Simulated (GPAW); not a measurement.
A computed O K-edge spectrum of one site in a crystal of O and Ta, with its zero at a photon energy of about 529.1 eV (raw 538.0 eV, less 8.9 eV of added terms; uncertain by a few eV). Method: GPAW, PBE, excited-electron core hole (neutral cell) in a small cell, dipole transitions, broadening that rises with energy, without spin-orbit coupling.

Energy from the lowest empty level; intensity scaled to a mean of 1 over the first 20 eV:

| E (eV) | intensity |
| --- | --- |
| -2.0 | 0.00 |
| -1.0 | 0.00 |
| 0.0 | 0.42 |
| 1.0 | 0.72 |
| 2.0 | 0.92 |
| 3.0 | 1.79 |
| 4.0 | 0.70 |
| 5.0 | 0.20 |
| 6.0 | 0.34 |
| 7.0 | 1.00 |
| 8.0 | 1.41 |
| 9.0 | 1.08 |
| 10.0 | 1.29 |
| 11.0 | 1.43 |
| 12.0 | 1.34 |
| 13.0 | 1.51 |
| 14.0 | 1.44 |
| 15.0 | 1.04 |
| 16.0 | 0.74 |
| 17.0 | 0.67 |
| 18.0 | 0.77 |
| 19.0 | 0.83 |
| 20.0 | 0.78 |
| 21.0 | 0.77 |
| 22.0 | 0.78 |
| 23.0 | 0.69 |
| 24.0 | 0.52 |
| 25.0 | 0.39 |
| 26.0 | 0.35 |
| 27.0 | 0.37 |
| 28.0 | 0.39 |
| 29.0 | 0.39 |
| 30.0 | 0.42 |
| 31.0 | 0.50 |
| 32.0 | 0.61 |

What surroundings does the absorber have?

A K edge sees empty p states; the first features are O p mixed into the empty d states of the Ta neighbours, and the broad ones above probably into the cations' higher empty bands. It is atom 4 of Ta2O5 (Pmmm), with 2 Ta at 1.84 Å (linear, site symmetry mmm). Its main maxima below 24 eV lie at 3.1 eV (1.83), 8.0 eV (1.41), 10.8 eV (1.44), 13.4 eV (1.55) and 18.9 eV (0.83). A near-edge spectrum doesn't fix the structure by itself; it is matched against candidates. The unit cell's mesh shows no gap over 0.35 eV. That is right for a metallic compound; for a small-gap or correlated insulator it would be the fault of the functional or of the assumed magnetic order, and the hole would be screened too well. The crystal has 4 inequivalent O sites and not all are shown here, while a measurement adds them all. The holes are only 5.4 Å apart, so the shape is probably not converged with cell size; no larger cell was run here. The mesh is coarse (0.26 Å⁻¹ between points), so small maxima may be mesh ripples. The structure is a published determination, not relaxed.

Wall times of the underlying runs (GPAW, PBE, Ta2O5, cutoff 500 eV), all on 4 MPI ranks of AMD EPYC 9R14 (Zen 4), shared host:

| run | atoms | k-mesh | spectrum's k-mesh | empty bands | core hole | wall time |
| --- | --- | --- | --- | --- | --- | --- |
| SCF | 7 | 7×6×4 | – | – | – | 20 s |
| core-level spectrum | 14 | 4×4×4 | 5×5×5 | 129 | XCH | 2.1 min |

[Hosts, paths, dates, database ids (printed as entryN), source tags and the programs' standing remarks are cut or masked in the printed files.]

[Lists of maxima count a maximum above −3 eV only where it reaches 4 % of the highest in the window and stands out from its surroundings by 2 % of it (1.5 % where it reaches 55 %); shoulders and weaker maxima are passed over, and of the rest the first, up to two pre-edge ones and the few strongest are named.]
